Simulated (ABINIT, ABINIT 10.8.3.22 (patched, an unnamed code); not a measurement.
**Quasiparticle gap of CaF2 (Fluorite) in ABINIT**

How does a plane-wave GW calculation on CaF2 (Fluorite) run from the first input to the gap?

Main program and level: ABINIT 10.8.3.22 (patched build); LDA and many-body steps on it, plane waves.

## 1. Set-up

Symmetry: Fm-3m, No. 225, cubic system. The conventional cell has a = 5.462 Å, b = 5.462 Å, c = 5.462 Å, α = 90.00°, β = 90.00°, γ = 90.00°. Nearest to Ca lie 8 F at 2.37 Å. F has 4 Ca at 2.37 Å nearest. Farther neighbours and most contacts between anions are not listed.

The cell and positions come from the Crystallography Open Database and are kept as given unless a step says otherwise.

## 2. Ground state

This step: ABINIT 10.8.3.22 (patched build); DFT, LDA, plane waves, norm-conserving pseudopotentials.

The ground-state density comes first.

Contents of run.abi:

```
acell 3*1.0 Angstrom
rprim 
  0.000000000000 2.731000000000 2.731000000000
  2.731000000000 0.000000000000 2.731000000000
  2.731000000000 2.731000000000 -0.000000000000
ntypat 2
znucl 20 9
natom 3
typat 1 2 2
xred 
  0.000000000000 0.000000000000 0.000000000000
  0.250000000000 0.250000000000 0.250000000000
  0.750000000000 0.750000000000 0.750000000000
pp_dirpath "pseudos"
pseudos "Ca.upf, F.upf"
ecut 36
ngkpt 6 6 6
nshiftk 1
shiftk 0 0 0
kptopt 1
chksymbreak 0
nband 17
occopt 1
tolvrs 1e-10
nstep 60
prtwf 0
optforces 0
optstress 0
indata_prefix "in"
outdata_prefix "out"
tmpdata_prefix "tmp"
```

Run with:

```console
> abinit run.abi > log
```

Numbers of over 12 decimals in the logs are rounded to 6 here.

Output:

```text
.Version 10.8.3.22 of ABINIT. v10.8.2 released Aug 2026.

 Symmetries : space group Fm -3 m (#225); Bravais cF (face-center cubic)
================================================================================
 Values of the parameters that define the memory need of the present run
     intxc =       0    ionmov =       0      iscf =       7    lmnmax =       6
     lnmax =       6     mgfft =      40  mpssoang =       3    mqgrid =    3001
     natom =       3  nloc_mem =       1    nspden =       1   nspinor =       1
    nsppol =       1      nsym =      48    n1xccc =    2501    ntypat =       2
    occopt =       1   xclevel =       1
-    mband =          17        mffmem =           1         mkmem =          16
       mpw =        2858          nfft =       64000          nkpt =          16
================================================================================
  Rough estimation (10% accuracy) of disk space for files :
================================================================================

--------------------------------------------------------------------------------
------------- Echo of variables that govern the present computation ------------
--------------------------------------------------------------------------------
 -outvars: echo values of preprocessed input variables --------
            acell      1.8897261259E+00  1.8897261259E+00  1.8897261259E+00 Bohr

      chksymbreak           0
             ecut      3.60000000E+01 Hartree
-          fftalg         112

              ixc       -1012
              kpt      0.00000000E+00  0.00000000E+00  0.00000000E+00
                       1.66666667E-01  0.00000000E+00  0.00000000E+00
                       3.33333333E-01  0.00000000E+00  0.00000000E+00
                       5.00000000E-01  0.00000000E+00  0.00000000E+00
                       1.66666667E-01  1.66666667E-01  0.00000000E+00
                       3.33333333E-01  1.66666667E-01  0.00000000E+00
                       5.00000000E-01  1.66666667E-01  0.00000000E+00
                      -3.33333333E-01  1.66666667E-01  0.00000000E+00
                      -1.66666667E-01  1.66666667E-01  0.00000000E+00
   [... 5 further rows ...]
                      -3.33333333E-01  3.33333333E-01  1.66666667E-01
                      -3.33333333E-01  5.00000000E-01  1.66666667E-01
         kptrlatt        6    0    0      0    6    0      0    0    6
          kptrlen      4.37911969E+01
P           mkmem          16
            natom           3
            nband          17
            ngfft          40      40      40
             nkpt          16
            nstep          60
             nsym          48
           ntypat           2
              occ      2.000000  2.000000  2.000000  2.000000  2.000000  2.000000
                       2.000000  2.000000  2.000000  2.000000  2.000000  2.000000
                       0.000000  0.000000  0.000000  0.000000  0.000000
        optforces           0
        optstress           0
            prtwf           0
            rprim      0.0000000000E+00  2.7310000000E+00  2.7310000000E+00
[...]
spgroup         225

           tolvrs      1.00000000E-10

             xred      0.0000000000E+00  0.0000000000E+00  0.0000000000E+00
[...]
znucl       20.00000    9.00000

================================================================================

 chkinp: Checking input parameters for consistency.

================================================================================
== DATASET  1 ==================================================================
-   mpi_nproc: 1, omp_nthreads: -1 (-1 if OMP is not activated)

--- !DatasetInfo
iteration_state: {dtset: 1, }
dimensions: {natom: 3, nkpt: 16, mband: 17, nsppol: 1, nspinor: 1, nspden: 1, mpw: 2858, }
cutoff_energies: {ecut:  36.0, pawecutdg:  -1.0, }
electrons: {nelect:   2.40000000E+01, charge:   0.00000000E+00, occopt:   1.00000000E+00, tsmear:   1.00000000E-02, }

 Real(R)+Recip(G) space primitive vectors, cartesian coordinates (Bohr,Bohr^-1):
 R(1)=  0.0000000  5.1608420  5.1608420  G(1)= -0.0968834  0.0968834  0.0968834
 R(2)=  5.1608420  0.0000000  5.1608420  G(2)=  0.0968834 -0.0968834  0.0968834
 R(3)=  5.1608420  5.1608420  0.0000000  G(3)=  0.0968834  0.0968834 -0.0968834
 Unit cell volume ucvol=  2.7491073E+02 bohr^3
 Angles (23,13,12)=  6.00000000E+01  6.00000000E+01  6.00000000E+01 degrees

 getcut: wavevector=  0.0000  0.0000  0.0000  ngfft=  40  40  40
         ecut(hartree)=     36.000   => boxcut(ratio)=   2.02912

--- Pseudopotential description ------------------------------------------------
- Ca Generated using ONCVPSP code by D. R. Hamann
- 20.00000  10.00000  180309                  znucl, zion, pspdat
12 -1012 2 -1 1724                            pspcod,pspxc,lmax,lloc,mmax
     nproj     2     2     2
  pspatm : epsatm=   12.51424511
         --- l  ekb(1:nproj) -->
[...]
pspatm: atomic psp has been read  and splines computed

- F Generated using ONCVPSP code by D. R. Hamann
-  9.00000   7.00000  201202                  znucl, zion, pspdat
12 -1012 2 -1 824                             pspcod,pspxc,lmax,lloc,mmax
     nproj     2     2     1
  pspatm : epsatm=    4.94580260
         --- l  ekb(1:nproj) -->
[...]
2   -2.364936
 pspatm: atomic psp has been read  and splines computed

   5.37740407E+02                                ecore*ucvol(ha*bohr**3)
--------------------------------------------------------------------------------

_setup2: Arith. and geom. avg. npw (full set) are    2834.199    2834.169

================================================================================

--- !BeginCycle
iteration_state: {dtset: 1, }
solver: {iscf: 7, nstep: 60, nline: 4, wfoptalg: 0, }
tolerances: {tolvrs: 1.00E-10, }

     iter   Etot(hartree)      deltaE(h)  residm     vres2
 ETOT  1  -87.977077106412    -8.798E+01 8.689E-02 2.435E+02
 ETOT  2  -87.998342006827    -2.126E-02 5.165E-02 2.809E+02
 ETOT  3  -88.098371342174    -1.000E-01 4.497E-03 4.640E+00
 ETOT  4  -88.099632041520    -1.261E-03 1.525E-03 1.234E-02
 ETOT  5  -88.099635113120    -3.072E-06 1.346E-03 1.236E-03
 ETOT  6  -88.099635264084    -1.510E-07 3.474E-03 1.102E-04
 ETOT  7  -88.099635271649    -7.565E-09 1.704E-03 2.789E-05
 ETOT  8  -88.099635276679    -5.030E-09 3.333E-03 6.923E-07
 ETOT  9  -88.099635276764    -8.504E-11 1.023E-03 4.474E-10
 ETOT 10  -88.099635276759     5.556E-12 1.554E-03 1.985E-11

 At SCF step   10       vres2   =  1.99E-11 < tolvrs=  1.00E-10 =>converged.

--- !ResultsGS
iteration_state: {dtset: 1, }
comment   : Summary of ground state results
lattice_vectors:
- [  0.0000000,   5.1608420,   5.1608420, ]
- [  5.1608420,   0.0000000,   5.1608420, ]
- [  5.1608420,   5.1608420,  -0.0000000, ]
lattice_lengths: [   7.29853,    7.29853,    7.29853, ]
lattice_angles: [ 60.000,  60.000,  60.000, ] # degrees, (23, 13, 12)
lattice_volume:   2.7491073E+02
convergence: {deltae:  5.556E-12, res2:  1.985E-11, residm:  1.554E-03, diffor:  0.000E+00, }
etotal    :  -8.80996353E+01
entropy   :   0.00000000E+00
fermie    :   2.74869346E-02
cartesian_stress_tensor: null
pressure_GPa: null
xred      :
- [  0.0000E+00,   0.0000E+00,   0.0000E+00, Ca]
- [  2.5000E-01,   2.5000E-01,   2.5000E-01,  F]
- [  7.5000E-01,   7.5000E-01,   7.5000E-01,  F]
cartesian_forces: null
force_length_stats: {min: null, max: null, mean: null, }

 Integrated electronic density in atomic spheres:
 ------------------------------------------------
 Atom  Sphere_radius  Integrated_density
[...]
2        2.00000          7.04022151
    3        2.00000          7.04022151
================================================================================

 ----iterations are completed or convergence reached----

 Mean square residual over all n,k,spin=   10.496E-06; max=  15.541E-04
 reduced coordinates (array xred) for    3 atoms
       0.000000000000      0.000000000000      0.000000000000
       0.250000000000      0.250000000000      0.250000000000
       0.750000000000      0.750000000000      0.750000000000
 rms dE/dt=  0.0000E+00; max dE/dt=  0.0000E+00; dE/dt below (all hartree)
    1       0.000000000000      0.000000000000      0.000000000000
    2       0.000000000000      0.000000000000      0.000000000000
    3       0.000000000000      0.000000000000      0.000000000000

 cartesian coordinates (angstrom) at end:
    1      0.000000     0.000000     0.000000
    2      1.365500     1.365500     1.365500
    3      4.096500     4.096500     4.096500
 length scales=  1.889726125908  1.889726125908  1.889726125908 bohr
              =  1.000000000000  1.000000000000  1.000000000000 angstroms
 prteigrs : about to open file out_EIG
 Fermi (or HOMO) energy (hartree) =   0.02749   Average Vxc (hartree)=  -0.38404
 Eigenvalues (hartree) for nkpt=  16  k points:
 kpt#   1, nband= 17, wtk=  0.00463, kpt=  0.0000  0.0000  0.0000 (reduced coord)
  -1.27732   -0.68833   -0.65831   -0.58570   -0.58570   -0.58570   -0.05157   -0.05157
  -0.05157    0.01803    0.01803    0.01803    0.28283    0.36068    0.36068    0.43939
   0.43939
 prteigrs : prtvol=0 or 1, do not print more k-points.

--- !EnergyTerms
iteration_state     : {dtset: 1, }
comment             : Components of total free energy in Hartree
kinetic             :  4.55695032833905E+01
hartree             :  2.22149490119283E+01
xc                  : -1.81518610001680E+01
Ewald energy        : -6.00259886384456E+01
psp_core            :  1.95605460246763E+00
local_psp           : -7.73909115011988E+01
non_local_psp       : -2.27138103473275E+00
total_energy        : -8.80996352767586E+01
total_energy_eV     : -2.39731320364593E+03
band_energy         : -8.96844680049371E+00

== END DATASET(S) ==============================================================
================================================================================

 -outvars: echo values of variables after computation  --------
           etotal     -8.8099635277E+01
            nband          17
             nkpt          16
          spgroup         225
 [... the other variables as echoed above ...]

 Calculation completed.
```

Run time: 21 s. Hardware: 1 MPI rank of Arm Neoverse V2, shared host; peak memory 0.08 GiB.

This step gave:

```yaml
total_energy: -2397.3132 eV
gap: 6.948 eV
k_of_the_valence_top: 0.5, 0.5, 0
k_of_the_conduction_bottom: 0, 0, 0
least_direct_gap: 7.206 eV
```

The gap is indirect, with the least direct gap 0.26 eV higher.

## 3. Bands along the symmetry lines

The cheap functional maps the bands first; the places of the edges decide which points the dearer methods must see.

Contents of run.abi:

```
acell 3*1.0 Angstrom
rprim 
  0.000000000000 2.731000000000 2.731000000000
  2.731000000000 0.000000000000 2.731000000000
  2.731000000000 2.731000000000 -0.000000000000
ntypat 2
znucl 20 9
natom 3
typat 1 2 2
xred 
  0.000000000000 0.000000000000 0.000000000000
  0.250000000000 0.250000000000 0.250000000000
  0.750000000000 0.750000000000 0.750000000000
pp_dirpath "pseudos"
pseudos "Ca.upf, F.upf"
ecut 36
iscf -2
irdden 1
kptopt 0
nkpt 50
kpt 
  0.00000000 0.00000000 0.00000000
  0.06250000 0.00000000 0.06250000
  0.12500000 0.00000000 0.12500000
  0.18750000 0.00000000 0.18750000
  0.25000000 0.00000000 0.25000000
  0.31250000 0.00000000 0.31250000
  0.37500000 0.00000000 0.37500000
  0.43750000 0.00000000 0.43750000
  0.50000000 0.00000000 0.50000000
  0.51562500 0.03125000 0.51562500
  0.53125000 0.06250000 0.53125000
  0.54687500 0.09375000 0.54687500
  0.56250000 0.12500000 0.56250000
  0.57812500 0.15625000 0.57812500
  0.59375000 0.18750000 0.59375000
  0.60937500 0.21875000 0.60937500
  0.62500000 0.25000000 0.62500000
  0.37500000 0.37500000 0.75000000
  0.32812500 0.32812500 0.65625000
  0.28125000 0.28125000 0.56250000
  0.23437500 0.23437500 0.46875000
  0.18750000 0.18750000 0.37500000
  0.14062500 0.14062500 0.28125000
  0.09375000 0.09375000 0.18750000
  0.04687500 0.04687500 0.09375000
  0.00000000 0.00000000 0.00000000
  0.06250000 0.06250000 0.06250000
  0.12500000 0.12500000 0.12500000
  0.18750000 0.18750000 0.18750000
  0.25000000 0.25000000 0.25000000
  0.31250000 0.31250000 0.31250000
  0.37500000 0.37500000 0.37500000
  0.43750000 0.43750000 0.43750000
  0.50000000 0.50000000 0.50000000
  0.50000000 0.46875000 0.53125000
  0.50000000 0.43750000 0.56250000
  0.50000000 0.40625000 0.59375000
  0.50000000 0.37500000 0.62500000
  0.50000000 0.34375000 0.65625000
  0.50000000 0.31250000 0.68750000
  0.50000000 0.28125000 0.71875000
  0.50000000 0.25000000 0.75000000
  0.50000000 0.21875000 0.71875000
  0.50000000 0.18750000 0.68750000
  0.50000000 0.15625000 0.65625000
  0.50000000 0.12500000 0.62500000
  0.50000000 0.09375000 0.59375000
  0.50000000 0.06250000 0.56250000
  0.50000000 0.03125000 0.53125000
  0.50000000 0.00000000 0.50000000
istwfk *1
nband 19
nbdbuf 2
tolwfr 1e-08
nstep 40
prtwf 0
prtvol 0
indata_prefix "in"
outdata_prefix "out"
tmpdata_prefix "tmp"
```

Run with:

```console
> abinit run.abi > log
```

Output:

```text
.Version 10.8.3.22 of ABINIT. v10.8.2 released Aug 2026.

 Symmetries : space group Fm -3 m (#225); Bravais cF (face-center cubic)
[... echo of the input left out ...]
== DATASET  1 ==================================================================
-   mpi_nproc: 1, omp_nthreads: -1 (-1 if OMP is not activated)

--- !DatasetInfo
iteration_state: {dtset: 1, }
dimensions: {natom: 3, nkpt: 50, mband: 19, nsppol: 1, nspinor: 1, nspden: 1, mpw: 2874, }
cutoff_energies: {ecut:  36.0, pawecutdg:  -1.0, }
electrons: {nelect:   2.40000000E+01, charge:   0.00000000E+00, occopt:   1.00000000E+00, tsmear:   1.00000000E-02, }

 Real(R)+Recip(G) space primitive vectors, cartesian coordinates (Bohr,Bohr^-1):
 R(1)=  0.0000000  5.1608420  5.1608420  G(1)= -0.0968834  0.0968834  0.0968834
 R(2)=  5.1608420  0.0000000  5.1608420  G(2)=  0.0968834 -0.0968834  0.0968834
 R(3)=  5.1608420  5.1608420  0.0000000  G(3)=  0.0968834  0.0968834 -0.0968834
 Unit cell volume ucvol=  2.7491073E+02 bohr^3
 Angles (23,13,12)=  6.00000000E+01  6.00000000E+01  6.00000000E+01 degrees

 getcut: wavevector=  0.0000  0.0000  0.0000  ngfft=  40  40  40
         ecut(hartree)=     36.000   => boxcut(ratio)=   2.02912

--- Pseudopotential description ------------------------------------------------
- Ca Generated using ONCVPSP code by D. R. Hamann
- 20.00000  10.00000  180309                  znucl, zion, pspdat
12 -1012 2 -1 1724                            pspcod,pspxc,lmax,lloc,mmax
     nproj     2     2     2
  pspatm : epsatm=   12.51424511
         --- l  ekb(1:nproj) -->
             0   10.026170    0.975458
             1    2.942990    0.445396
             2   -3.490458   -1.115963
 pspatm: atomic psp has been read  and splines computed

- F Generated using ONCVPSP code by D. R. Hamann
-  9.00000   7.00000  201202                  znucl, zion, pspdat
12 -1012 2 -1 824                             pspcod,pspxc,lmax,lloc,mmax
     nproj     2     2     1
  pspatm : epsatm=    4.94580260
         --- l  ekb(1:nproj) -->
[...]
2   -2.364936
 pspatm: atomic psp has been read  and splines computed

--------------------------------------------------------------------------------

================================================================================
 prteigrs : about to open file out_EIG
 Non-SCF case, kpt    1 (  0.00000  0.00000  0.00000), residuals and eigenvalues=
  2.10E-09  7.44E-09  8.43E-09  1.73E-09  3.81E-09  9.83E-09  2.65E-09  3.33E-09
  5.44E-09  1.46E-09  8.23E-09  9.36E-09  1.43E-09  1.89E-09  5.29E-09  5.59E-09
[...]
-1.2773E+00 -6.8833E-01 -6.5831E-01 -5.8570E-01 -5.8570E-01 -5.8570E-01
 -5.1568E-02 -5.1568E-02 -5.1568E-02  1.8025E-02  1.8025E-02  1.8025E-02
  2.8283E-01  3.6068E-01  3.6068E-01  4.3939E-01  4.3939E-01  4.3939E-01
  6.3485E-01
 Non-SCF case, kpt    2 (  0.06250  0.00000  0.06250), residuals and eigenvalues=
  7.75E-09  7.21E-09  3.82E-09  1.77E-09  7.93E-09  2.52E-09  2.28E-09  4.15E-09
[...]
6.3104E-01
 Non-SCF case, kpt    3 (  0.12500  0.00000  0.12500), residuals and eigenvalues=
[...]
6.2286E-01
[...]
Non-SCF case, kpt   49 (  0.50000  0.03125  0.53125), residuals and eigenvalues=
[...]
5.6199E-01
 Non-SCF case, kpt   50 (  0.50000  0.00000  0.50000), residuals and eigenvalues=
[...]
-7.4685E-02 -3.3967E-02 -3.3967E-02  1.3923E-02  1.3923E-02  2.7487E-02
  3.1780E-01  3.7499E-01  3.9643E-01  4.2631E-01  4.2631E-01  5.0478E-01
  5.6237E-01

--- !ResultsGS
iteration_state: {dtset: 1, }
comment   : Summary of ground state results
lattice_vectors:
- [  0.0000000,   5.1608420,   5.1608420, ]
- [  5.1608420,   0.0000000,   5.1608420, ]
- [  5.1608420,   5.1608420,  -0.0000000, ]
lattice_lengths: [   7.29853,    7.29853,    7.29853, ]
lattice_angles: [ 60.000,  60.000,  60.000, ] # degrees, (23, 13, 12)
lattice_volume:   2.7491073E+02
convergence: {deltae:  0.000E+00, res2:  0.000E+00, residm:  9.993E-09, diffor:  0.000E+00, }
etotal    :  -8.80996353E+01
entropy   :   0.00000000E+00
fermie    :   2.74869346E-02
cartesian_stress_tensor: null
pressure_GPa: null
xred      :
- [  0.0000E+00,   0.0000E+00,   0.0000E+00, Ca]
- [  2.5000E-01,   2.5000E-01,   2.5000E-01,  F]
- [  7.5000E-01,   7.5000E-01,   7.5000E-01,  F]
cartesian_forces: null
force_length_stats: {min: null, max: null, mean: null, }

 Integrated electronic density in atomic spheres:
 ------------------------------------------------
 Atom  Sphere_radius  Integrated_density
[...]
================================================================================

 ----iterations are completed or convergence reached----

 Mean square residual over all n,k,spin=   51.057E-10; max=  99.933E-10
 reduced coordinates (array xred) for    3 atoms
[...]
cartesian coordinates (angstrom) at end:
    1      0.000000     0.000000     0.000000
    2      1.365500     1.365500     1.365500
    3      4.096500     4.096500     4.096500
 length scales=  1.889726125908  1.889726125908  1.889726125908 bohr
              =  1.000000000000  1.000000000000  1.000000000000 angstroms
 prteigrs : about to open file out_EIG
 Eigenvalues (hartree) for nkpt=  50  k points:
 kpt#   1, nband= 19, wtk=  1.00000, kpt=  0.0000  0.0000  0.0000 (reduced coord)
[...]
kpt#   2, nband= 19, wtk=  1.00000, kpt=  0.0625  0.0000  0.0625 (reduced coord)
[...]
kpt#   3, nband= 19, wtk=  1.00000, kpt=  0.1250  0.0000  0.1250 (reduced coord)
[...]
kpt#  49, nband= 19, wtk=  1.00000, kpt=  0.5000  0.0313  0.5313 (reduced coord)
[...]
0.42634    0.50713    0.56199
 kpt#  50, nband= 19, wtk=  1.00000, kpt=  0.5000  0.0000  0.5000 (reduced coord)
  -1.27554   -0.70247   -0.67017   -0.58983   -0.58983   -0.55846   -0.07469   -0.03397
  -0.03397    0.01392    0.01392    0.02749    0.31780    0.37499    0.39643    0.42631
   0.42631    0.50478    0.56237

== END DATASET(S) ==============================================================
================================================================================

 -outvars: echo values of variables after computation  --------
            nband          19
             nkpt          50
          spgroup         225
 [... the other variables as echoed above ...]

 Calculation completed.
```

The job ended after 34 s (1 MPI rank; peak memory 0.1 GiB).

Numbers from this step:

| Property | Result |
| --- | --- |
| gap | 6.948 eV |
| k of the valence top | 0.5, 0, 0.5 |
| k of the conduction bottom | 0, 0, 0 |
| least direct gap | 7.206 eV |

The gap is 6.948 eV, as in the run before at this level.

The electronic bands at the labelled points (eV, zero at the top of the highest filled band):

```csv
point,band 9,band 10,band 11,band 12,band 13,band 14,band 15,band 16
Γ,-2.15,-0.26,-0.26,-0.26,6.95,9.07,9.07,11.21
halfway,-1.66,-1.17,-0.26,-0.26,8.37,9.24,9.52,10.46
X,-1.67,-0.37,-0.37,0.00,7.90,9.46,10.04,10.85
halfway,-1.64,-0.44,-0.39,-0.02,7.98,9.50,9.95,10.62
U,-1.53,-0.66,-0.45,-0.10,8.16,9.64,9.74,10.29
jump to K,-1.53,-0.66,-0.45,-0.10,8.16,9.64,9.74,10.29
halfway,-1.37,-1.22,-0.82,-0.23,8.52,9.16,9.42,10.53
Γ,-2.15,-0.26,-0.26,-0.26,6.95,9.07,9.07,11.21
halfway,-1.71,-0.84,-0.52,-0.52,8.27,9.18,9.18,10.80
L,-1.32,-1.27,-0.85,-0.85,9.29,9.29,9.68,10.34
halfway,-1.30,-0.98,-0.51,-0.43,8.53,9.47,9.79,10.24
W,-1.06,-1.06,-0.28,-0.09,8.23,9.67,9.87,9.87
halfway,-1.50,-0.58,-0.33,-0.04,8.05,9.55,9.88,10.42
X,-1.67,-0.37,-0.37,0.00,7.90,9.46,10.04,10.85
```

(Continued in part 2 of 2.)

[Paths, hosts, dates, memory and timing lines, banners, echoed tables and standing remarks are left out of the program output.]

[Logs are printed without paths, hosts, clocks, repeated set-up lines and the standing remarks that a program may print on its own settings, such as how far it seeks lower states.]

[Runs of the session that timed out or met a known fault of the program may be left out.]

[Hosts, paths, dates, database ids (printed as entryN), source tags and the programs' standing remarks are cut or masked in the printed files.]

[G0W0 gaps are taken among the corrected bands and points alone; a level outside them can change the order at an edge.]

[Where the unnamed code stands beside ABINIT at settings called matched, ABINIT's density can come from a denser mesh and the files from another edition; pairs whose starting gaps differed by over 0.03 eV were left out, so agreement reads better than it is.]
